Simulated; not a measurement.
# BaTiO3: deformation potentials from strained cells

What does a small strain do to the gap and valleys of BaTiO3? The cell was relaxed beforehand at this level; its volume lies 1.6 % under that of the starting entry.

Program: an electronic-structure code. Level of theory: DFT PBEsol, scalar-relativistic, plane waves, PAW; PAW set soft_1. Results are calculated unless marked as measured.

The database entry behind the starting cell differs from later determinations by our own check (c/a about 0.6 % short), so it need not match the best structure at ambient conditions.

**1. Set-up**

The structure is tetragonal, space group P4mm (No. 99). The conventional cell has a = 3.956 Å, b = 3.956 Å, c = 4.045 Å, α = 90.00°, β = 90.00°, γ = 90.00°. Ba has 12 O at 2.77 to 2.88 Å nearest. Ti has 6 O at 1.84 to 2.20 Å nearest. O has 2 Ti at 1.84 to 2.20 Å and 4 Ba at 2.80 Å nearest. Nearest to O lie 2 Ti at 1.98 Å and 4 Ba at 2.77 to 2.88 Å. Farther neighbours and most contacts between anions are not listed.

Structure file:

```cif
data_structure
_symmetry_space_group_name_H-M 'P 1'
_symmetry_Int_Tables_number 1
_cell_length_a 3.9556
_cell_length_b 3.9556
_cell_length_c 4.0450
_cell_angle_alpha 90.000
_cell_angle_beta 90.000
_cell_angle_gamma 90.000
_cell_volume 63.29
loop_
_atom_site_label
_atom_site_type_symbol
_atom_site_fract_x
_atom_site_fract_y
_atom_site_fract_z
_atom_site_occupancy
Ba1 Ba 0.00000 0.00000 0.99804 1
Ti2 Ti 0.50000 0.50000 0.48281 1
O3 O 0.50000 0.50000 0.02789 1
O4 O 0.50000 0.00000 0.51713 1
O5 O 0.00000 0.50000 0.51713 1
```

**2. Tight relaxation**

The runs that follow take small differences, which need a base closer to rest than an ordinary relaxation gives.

input.yaml

```yaml
crystal:
  lattice:
    - [3.9555904, 0.0, 0.0]
    - [0.0, 3.9555904, 0.0]
    - [0.0, 0.0, 4.0450153883]
  atoms:
    - { symbol: Ba, position: [0.0, 0.0, -0.0019615632] }
    - { symbol: Ti, position: [0.5, 0.5, 0.482808498] }
    - { symbol: O, position: [0.5, 0.5, 0.0278878893] }
    - { symbol: O, position: [0.5, 0.0, 0.5171325879] }
    - { symbol: O, position: [0.0, 0.5, 0.5171325879] }
kpoints:
  mp_grid: { grid: [6, 6, 6] }
hamiltonian:
  xc: pbesol
  pseudopotentials: { kind: paw, paw: { folder: soft_1 }, xc_functional: pbe }
scf:
  occupations: { method: fixed }
output:
  forces: true
  stress: true
  eigenvalues: true
basis:
  ecutwfc: 600.0
relax:
  adjacent_minimum: "off"
  f_tol: 0.001
  max_steps: 60
  cell: { stress_tol: 0.01 }
```

The run is started by

```bash
$ dft run input.yaml --threads 4 --pin off --max-ram 16384MiB --backend cpu --events-out ev --progress --plain --runs-dir out
```

Numbers of over 12 decimals in the logs are rounded to 6 here.

What it wrote:

```text
Engine: dft, aarch64-unknown-linux-gnu
Pseudopotentials: kind: paw
Pseudopotential: Ba, paw, valence charge 10, recommended cutoff 420 eV (normal), soft_1/Ba.paw
Pseudopotential: Ti, paw, valence charge 12, recommended cutoff 420 eV (normal), soft_1/Ti.paw
Pseudopotential: O, paw, valence charge 6, recommended cutoff 420 eV (normal), soft_1/O.paw
Functional definition: PBEsol
[...]
cell:  # Å, volume = 63.2808 Å³
    - [3.955450, 0, 0]
    - [0.0, 3.955450, 0.0]
    - [0, 0.0, 4.044641]
  atoms:
    - { symbol: Ba, position: [0, 0, -0.00197101] }
    - { symbol: Ti, position: [0.5, 0.5, 0.482787] }
    - { symbol: O, position: [0.5, 0.5, 0.027837] }
    - { symbol: O, position: [0.5, 0, 0.517174] }
    - { symbol: O, position: [0, 0.5, 0.517174] }
[key lines of the parts left out:]
SCF converged after 6 iterations
Free energy (F): -10027.654205 eV
Fermi energy:    10.415040 eV
P = ⅓ Tr σ = 0.0000 GPa (0.000 kbar)
```

Wall time 13 s (4 threads of Arm Neoverse V2, shared host); peak memory 0.45 GiB; 49 s of CPU time.

Little changed from the start: no atom moved by 0.005 Å and no cell edge by 0.1 %.

This step gave:

```yaml
free_energy: -10027.6542 eV
pressure: 3.75e-5 GPa
energy_per_atom: -2005.5308 eV
volume_per_atom: 12.66 Å³/atom
vbm_k: -0.5, -0.5, -0.5
cbm_k: 0, 0, 0
gap_on_the_ground_state_mesh: 1.853 eV
direct_gap_on_the_ground_state_mesh: 2.219 eV
```

**3. Curvature at the band edges**

Central differences along 13 directions give the curvature at each extremum. Two step lengths are used, which the caption names.

input.yaml

```yaml
crystal:
  lattice:
    - [3.9554497689, 0.0, 0.0]
    - [0.0, 3.9554497689, 0.0]
    - [0.0, 0.0, 4.0446412393]
  atoms:
    - { symbol: Ba, position: [0.0, 0.0, -0.0019710101] }
    - { symbol: Ti, position: [0.5, 0.5, 0.4827868088] }
    - { symbol: O, position: [0.5, 0.5, 0.0278369826] }
    - { symbol: O, position: [0.5, 0.0, 0.5171736093] }
    - { symbol: O, position: [0.0, 0.5, 0.5171736093] }
kpoints:
  mp_grid: { grid: [6, 6, 6] }
hamiltonian:
  xc: pbesol
  pseudopotentials: { kind: paw, paw: { folder: soft_1 }, xc_functional: pbe }
scf:
  occupations: { method: gaussian, width: 0.01 }
  n_extra_bands: 11
output:
  eigenvalues: true
  eigenstates:
    kpoints:
      - [0.0, 0.0, 0.0]
      - [0.005036235, 0.0, 0.0]
      - [0.0, 0.005036235, 0.0]
      - [0.0, 0.0, 0.005149797]
      - [0.003561156, 0.003561156, 0.0]
      - [0.003561156, -0.003561156, 0.0]
      - [0.003561156, 0.0, 0.003641457]
      - [0.003561156, 0.0, -0.003641457]
      [... 151 more points cut here ...]
basis:
  ecutwfc: 600.0
checkpoint:
  read: start.run
  write: ck
  compress: false
  write_wavefunctions: false
  write_every: 100000
```

What it wrote:

```text
Warning: checkpoint.read: basis.xc_grid differs: saved 2, current 1 (points along each axis for each point of the dense box; where the key is left out runs that use forces, runs that use the stress, dielectric runs by a finite field, finite-displacement phonons, runs of phonons.displacement_patterns under a GGA or a meta-GGA, phonons by method: dfpt, dielectric runs by the response, runs on support functions, runs on [...]
[...]
--- Band table (eV; the first three rows and the last of 40) ---
  k-point 0: bands = [... 16 lower, 9.1246, 9.9610, 10.0492, 10.0492, 12.2684, 12.6472, 12.6472, 14.6987, ... 7 higher]
  k-point 1: bands = [... 16 lower, 8.9120, 9.4566, 9.9687, 9.9687, 12.2996, 13.0360, 13.0360, 14.6951, ... 7 higher]
  k-point 2: bands = [... 16 lower, 8.5425, 8.7108, 9.8070, 9.8070, 12.3638, 13.7463, 13.7463, 14.6945, ... 7 higher]
  k-point 39: bands = [... 16 lower, 7.9767, 10.1927, 10.1927, 10.4151, 14.7320, 14.7320, 14.7819, 16.9235, ... 7 higher]
[key lines of the parts left out:]
SCF converged after 6 iterations
Free energy (F): -10027.654251 eV
Fermi energy:    11.341748 eV
```

The job ended after 13 s (4 threads; peak memory 0.55 GiB; 51 s of CPU time).

Numbers from this step:

| Property | Result |
| --- | --- |
| free energy | -10027.6543 eV |
| energy per atom | -2005.5309 eV |
| gap | 1.853 eV |
| least direct gap at the extrema | 2.219 eV |

Principal masses from central differences at 0.008 and 0.03 1/Å; none where several bands meet, where no mass tensor could be fitted or where the gap at the point is too small for a parabola. Band extrema:

| band | point | k1 | k2 | k3 | valleys in the zone | degeneracy | E - E_VBM (eV) | direct gap there (eV) | m1 (m_e) | m2 (m_e) | m3 (m_e) | DOS mass of one valley (m_e) | conductivity mass (m_e) | non-parabolicity (1/eV) |
| --- | --- | --- | --- | --- | --- | --- | --- | --- | --- | --- | --- | --- | --- | --- |
| conduction | Γ | 0 | 0 | 0 | 1 | 1 | 1.853 | 2.219 | 0.404 | 0.404 | 7.65 | 1.08 | 0.59 | - |
| valence | A | -0.5 | -0.5 | -0.5 | 1 | 1 | 0 | 4.317 | 0.804 | 0.804 | 22.4 | 2.44 | 1.18 | - |
| valence | (0,0.05,0) | 0 | 0.0532 | 0 | 4 | 1 | -0.3507 | 2.27 | 0.869 | 1.02 | 1.18 | 1.01 | 1.01 | - |

The refined gap is 1.853 eV, within a few meV of the value on the ground-state mesh. Spin–orbit coupling is left out, and with these heavy atoms it can move the edges and change the masses.

**4. Strained cell: uniform, +0.5 %**

Uniform scaling of the cell gives the volume potentials and the stiffness against it.

The cell differs from the one that the last finished run ended in (a 3.955 → 3.975 Å, b 3.955 → 3.975 Å, c 4.045 → 4.065 Å).

input.yaml

```yaml
crystal:
  lattice:
    - [3.9752270178, 0.0, 0.0]
    - [0.0, 3.9752270178, 0.0]
    - [0.0, 0.0, 4.0648644455]
  atoms:
    - { symbol: Ba, position: [0.0, 0.0, -0.0019710101] }
    - { symbol: Ti, position: [0.5, 0.5, 0.4827868088] }
    - { symbol: O, position: [0.5, 0.5, 0.0278369826] }
    - { symbol: O, position: [0.5, 0.0, 0.5171736093] }
    - { symbol: O, position: [0.0, 0.5, 0.5171736093] }
kpoints:
  mp_grid: { grid: [6, 6, 4] }
hamiltonian:
  xc: pbesol
  pseudopotentials: { kind: paw, paw: { folder: soft_1 }, xc_functional: pbe }
scf:
  occupations: { method: gaussian, width: 0.01 }
  n_extra_bands: 7
output:
  forces: true
  stress: true
  eigenvalues: true
  eigenstates: { kpoints: [[0.0, 0.0, 0.0], [0.5, 0.5, 0.5]] }
  write_potential: true
  volumetric_format: npy
basis:
  ecutwfc: 600.0
relax:
  adjacent_minimum: "off"
  f_tol: 0.002
  max_steps: 30
```

What it wrote:

```text
[...]
--- Relaxed structure (5 steps of the walk, 5 accepted, 0 SCFs on fresh bases) ---
  F+E_penalty+E_count = -10027.64454647 eV   max|allowed force component| = 1.443e-3 eV/Å
  atoms:
    - { symbol: Ba, position: [0, 0.0, -0.00335143] }
    - { symbol: Ti, position: [0.5, 0.5, 0.480778] }
    - { symbol: O, position: [0.5, 0.5, 0.030385] }
    - { symbol: O, position: [0.5, 0.0, 0.517594] }
    - { symbol: O, position: [0, 0.5, 0.517594] }
[key lines of the parts left out:]
SCF converged after 6 iterations
Free energy (F): -10027.644546 eV
Fermi energy:    11.131421 eV
P = ⅓ Tr σ = -2.1066 GPa (-21.066 kbar)
```

It took 10 s on 4 threads; peak memory 0.44 GiB.

The steps of the relaxation:

| step | energy less that of the first step (eV) | largest force component (eV/Å) |
| --- | --- | --- |
| 1 | 0.0000 | 0.1529 |
| 2 | -0.0003 | 0.1505 |
| 3 | -0.0008 | 0.1108 |
| 4 | -0.0014 | 0.0014 |
| 5 | -0.0014 | 0.0014 |

The run keeps the 8 symmetry operations that it works with, so distortions that break them were not tested.

The atoms that moved most (Å):

| atom | dx | dy | dz | length |
| --- | --- | --- | --- | --- |
| O3 | 0.000 | 0.000 | 0.010 | 0.010 |
| Ti2 | 0.000 | 0.000 | -0.008 | 0.008 |
| Ba1 | 0.000 | 0.000 | -0.006 | 0.006 |

The relaxed structure:

```xyz
5
Lattice="3.9752 0.0000 0.0000 0.0000 3.9752 0.0000 0.0000 0.0000 4.0649" Properties=species:S:1:pos:R:3 pbc="T T T"
Ba    0.0000    0.0000   -0.0136
Ti    1.9876    1.9876    1.9543
O     1.9876    1.9876    0.1235
O     1.9876    0.0000    2.1040
O     0.0000    1.9876    2.1040
```

A gap read on the k-mesh alone can miss the band edges.

From the run's Fermi level; bands 1 to 20 are filled. Levels at the listed points:

| k1 | k2 | k3 | band 18 (eV) | band 19 (eV) | band 20 (eV) | band 21 (eV) | band 22 (eV) | band 23 (eV) |
| --- | --- | --- | --- | --- | --- | --- | --- | --- |
| 0 | 0 | 0 | -1.437 | -1.317 | -1.317 | 0.9173 | 1.352 | 1.352 |
| 0.5 | 0.5 | 0.5 | -1.163 | -1.163 | -0.9173 | 3.325 | 3.325 | 3.361 |

The pressure is -2.11 GPa.

**5. Strained cell: uniform, -0.5 %**

The same strain reversed: the difference of the two runs gives the linear term.

The cell differs from the one that the last finished run ended in (a 3.975 → 3.936 Å, b 3.975 → 3.936 Å, c 4.065 → 4.024 Å).

Edit input.yaml of step 4 so:

```diff
@@ -2,5 +2,5 @@
   lattice:
-    - [3.9752270178, 0.0, 0.0]
-    - [0.0, 3.9752270178, 0.0]
-    - [0.0, 0.0, 4.0648644455]
+    - [3.9356725201, 0.0, 0.0]
+    - [0.0, 3.9356725201, 0.0]
+    - [0.0, 0.0, 4.0244180331]
   atoms:
```

What it wrote:

```text
[...]
Crystal: 5 atoms, lattice volume = 62.336 Å³
Basis set: ecut = 600 eV, 2073 PW (Γ), exchange–correlation on 64×64×72 points (8 copies of the dense FFT grid, shifted against one another)
Bands: 27, of which v1, the nominal top of the filled ones, is band 20 counted from 1 (19 counted from 0)
Symmetry: 8 space group operations
[...]
--- Relaxed structure (6 steps of the walk, 6 accepted, 0 SCFs on fresh bases) ---
  F+E_penalty+E_count = -10027.64381676 eV   max|allowed force component| = 3.517e-5 eV/Å
  atoms:
    - { symbol: Ba, position: [0, 0.0, -0.000699665] }
    - { symbol: Ti, position: [0.5, 0.5, 0.484642] }
    - { symbol: O, position: [0.5, 0.5, 0.025532] }
    - { symbol: O, position: [0.5, 0.0, 0.516763] }
    - { symbol: O, position: [0, 0.5, 0.516763] }
[key lines of the parts left out:]
SCF converged after 6 iterations
Free energy (F): -10027.643817 eV
Fermi energy:    11.556156 eV
P = ⅓ Tr σ = 2.3736 GPa (23.736 kbar)
```

Run time: 12 s. Hardware: 4 threads; peak memory 0.44 GiB; 46 s of CPU time.

Step by step:

| step | energy less that of the first step (eV) | largest force component (eV/Å) |
| --- | --- | --- |
| 1 | 0.0000 | 0.1439 |
| 2 | -0.0002 | 0.1354 |
| 3 | -0.0006 | 0.0955 |
| 4 | -0.0010 | 0.0027 |
| 5 | -0.0010 | 0.0027 |
| 6 | -0.0010 | 0.0000 |

Forces are held to the 8 operations that the run works with; a distortion that breaks them can't arise in this run.

The relaxed structure:

```xyz
5
Lattice="3.9357 0.0000 0.0000 0.0000 3.9357 0.0000 0.0000 0.0000 4.0244" Properties=species:S:1:pos:R:3 pbc="T T T"
Ba    0.0000    0.0000   -0.0028
Ti    1.9678    1.9678    1.9504
O     1.9678    1.9678    0.1028
O     1.9678    0.0000    2.0797
O     0.0000    1.9678    2.0797
```

From the run's Fermi level; bands 1 to 20 are filled. Levels at the listed points:

| k1 | k2 | k3 | band 18 (eV) | band 19 (eV) | band 20 (eV) | band 21 (eV) | band 22 (eV) | band 23 (eV) |
| --- | --- | --- | --- | --- | --- | --- | --- | --- |
| 0 | 0 | 0 | -1.326 | -1.264 | -1.264 | 0.9357 | 1.265 | 1.265 |
| 0.5 | 0.5 | 0.5 | -1.133 | -1.133 | -0.9357 | 3.459 | 3.459 | 3.52 |

The pressure is 2.37 GPa.

**6. Strained cell: along x, +0.5 %**

A stretch along x gives the potentials and stresses for that axis.

The cell differs from the one that the last finished run ended in (a 3.936 → 3.975 Å, b 3.936 → 3.955 Å, c 4.024 → 4.045 Å).

Edit input.yaml of step 5 so:

```diff
@@ -2,5 +2,5 @@
   lattice:
-    - [3.9356725201, 0.0, 0.0]
-    - [0.0, 3.9356725201, 0.0]
-    - [0.0, 0.0, 4.0244180331]
+    - [3.9752270178, 0.0, 0.0]
+    - [0.0, 3.9554497689, 0.0]
+    - [0.0, 0.0, 4.0446412393]
   atoms:
```

What it wrote:

```text
[...]
Crystal: 5 atoms, lattice volume = 63.597 Å³
Basis set: ecut = 600 eV, 2113 PW (Γ), exchange–correlation on 64×64×72 points (8 copies of the dense FFT grid, shifted against one another)
Bands: 27, of which v1, the nominal top of the filled ones, is band 20 counted from 1 (19 counted from 0)
Symmetry: 4 space group operations
[...]
--- Relaxed structure (4 steps of the walk, 4 accepted, 0 SCFs on fresh bases) ---
  F+E_penalty+E_count = -10027.64932421 eV   max|allowed force component| = 1.658e-3 eV/Å
  atoms:
    - { symbol: Ba, position: [0, 0.0, -0.0021643] }
    - { symbol: Ti, position: [0.500000, 0.500000, 0.482499] }
    - { symbol: O, position: [0.500000, 0.500000, 0.028257] }
    - { symbol: O, position: [0.500000, 0.0, 0.517769] }
    - { symbol: O, position: [0, 0.500000, 0.516640] }
[key lines of the parts left out:]
SCF converged after 6 iterations
Free energy (F): -10027.649324 eV
Fermi energy:    11.263297 eV
P = ⅓ Tr σ = -0.7888 GPa (-7.888 kbar)
```

It took 13 s on 4 threads; peak memory 0.47 GiB; 52 s of CPU time.

Hardly anything moved in the relaxation; the energy changed by under 0.2 meV an atom.

From the run's Fermi level; bands 1 to 20 are filled. Levels at the listed points:

| k1 | k2 | k3 | band 18 (eV) | band 19 (eV) | band 20 (eV) | band 21 (eV) | band 22 (eV) | band 23 (eV) |
| --- | --- | --- | --- | --- | --- | --- | --- | --- |
| 0 | 0 | 0 | -1.38 | -1.293 | -1.289 | 0.9226 | 1.3 | 1.326 |
| 0.5 | 0.5 | 0.5 | -1.143 | -1.134 | -0.9226 | 3.365 | 3.383 | 3.409 |

**7. Strained cell: along x, -0.5 %**

The opposite sign, so that central differences cancel the even orders.

The cell differs from the one that the last finished run ended in (a 3.975 → 3.936 Å).

Edit input.yaml of step 6 so:

```diff
@@ -2,3 +2,3 @@
   lattice:
-    - [3.9752270178, 0.0, 0.0]
+    - [3.9356725201, 0.0, 0.0]
     - [0.0, 3.9554497689, 0.0]
```

What it wrote:

```text
[...]
Crystal: 5 atoms, lattice volume = 62.964 Å³
Basis set: ecut = 600 eV, 2113 PW (Γ), exchange–correlation on 64×64×72 points (8 copies of the dense FFT grid, shifted against one another)
Bands: 27, of which v1, the nominal top of the filled ones, is band 20 counted from 1 (19 counted from 0)
Symmetry: 4 space group operations
[...]
--- Relaxed structure (4 steps of the walk, 4 accepted, 0 SCFs on fresh bases) ---
  F+E_penalty+E_count = -10027.64928359 eV   max|allowed force component| = 1.564e-4 eV/Å
  atoms:
    - { symbol: Ba, position: [0.0, 0.0, -0.00193272] }
    - { symbol: Ti, position: [0.5, 0.500000, 0.482685] }
    - { symbol: O, position: [0.5, 0.500000, 0.027682] }
    - { symbol: O, position: [0.5, 0.0, 0.516686] }
    - { symbol: O, position: [0.0, 0.500000, 0.517880] }
[key lines of the parts left out:]
SCF converged after 6 iterations
Free energy (F): -10027.649284 eV
Fermi energy:    11.421024 eV
P = ⅓ Tr σ = 0.9034 GPa (9.034 kbar)
```

The job ended after 13 s (4 threads; peak memory 0.46 GiB; 50 s of CPU time).

Hardly anything moved in the relaxation; the energy changed by under 0.2 meV an atom.

From the run's Fermi level; bands 1 to 20 are filled. Levels at the listed points:

| k1 | k2 | k3 | band 18 (eV) | band 19 (eV) | band 20 (eV) | band 21 (eV) | band 22 (eV) | band 23 (eV) |
| --- | --- | --- | --- | --- | --- | --- | --- | --- |
| 0 | 0 | 0 | -1.386 | -1.3 | -1.295 | 0.9302 | 1.295 | 1.323 |
| 0.5 | 0.5 | 0.5 | -1.164 | -1.154 | -0.9302 | 3.398 | 3.416 | 3.47 |

**8. Strained cell: along z, +0.5 %**

A stretch along z gives the potentials and stresses for that axis.

The cell differs from the one that the last finished run ended in (a 3.936 → 3.955 Å, c 4.045 → 4.065 Å).

Edit input.yaml of step 7 so:

```diff
@@ -2,5 +2,5 @@
   lattice:
-    - [3.9356725201, 0.0, 0.0]
+    - [3.9554497689, 0.0, 0.0]
     - [0.0, 3.9554497689, 0.0]
-    - [0.0, 0.0, 4.0446412393]
+    - [0.0, 0.0, 4.0648644455]
   atoms:
```

What it wrote:

```text
[...]
Crystal: 5 atoms, lattice volume = 63.597 Å³
Basis set: ecut = 600 eV, 2121 PW (Γ), exchange–correlation on 64×64×72 points (8 copies of the dense FFT grid, shifted against one another)
Bands: 27, of which v1, the nominal top of the filled ones, is band 20 counted from 1 (19 counted from 0)
Symmetry: 8 space group operations
[...]
--- Relaxed structure (5 steps of the walk, 5 accepted, 0 SCFs on fresh bases) ---
  F+E_penalty+E_count = -10027.65034562 eV   max|allowed force component| = 1.778e-3 eV/Å
  atoms:
    - { symbol: Ba, position: [0, 0.0, -0.00323699] }
    - { symbol: Ti, position: [0.5, 0.5, 0.480870] }
    - { symbol: O, position: [0.5, 0.5, 0.029790] }
    - { symbol: O, position: [0.5, 0.0, 0.517789] }
    - { symbol: O, position: [0, 0.5, 0.517789] }
[key lines of the parts left out:]
SCF converged after 6 iterations
Free energy (F): -10027.650346 eV
Fermi energy:    11.287419 eV
P = ⅓ Tr σ = -0.4889 GPa (-4.889 kbar)
```

Elapsed: 10 s, on 4 threads; peak memory 0.44 GiB.

[end of part 1 of 2]

[Launcher and loader lines and one remark on files are left out of these logs.]

[Logs are printed without paths, hosts, clocks, repeated set-up lines and the standing remarks that a program may print on its own settings, such as how far it seeks lower states.]

[Hosts, paths, dates, database ids (printed as entryN), source tags and the programs' standing remarks are cut or masked in the printed files.]
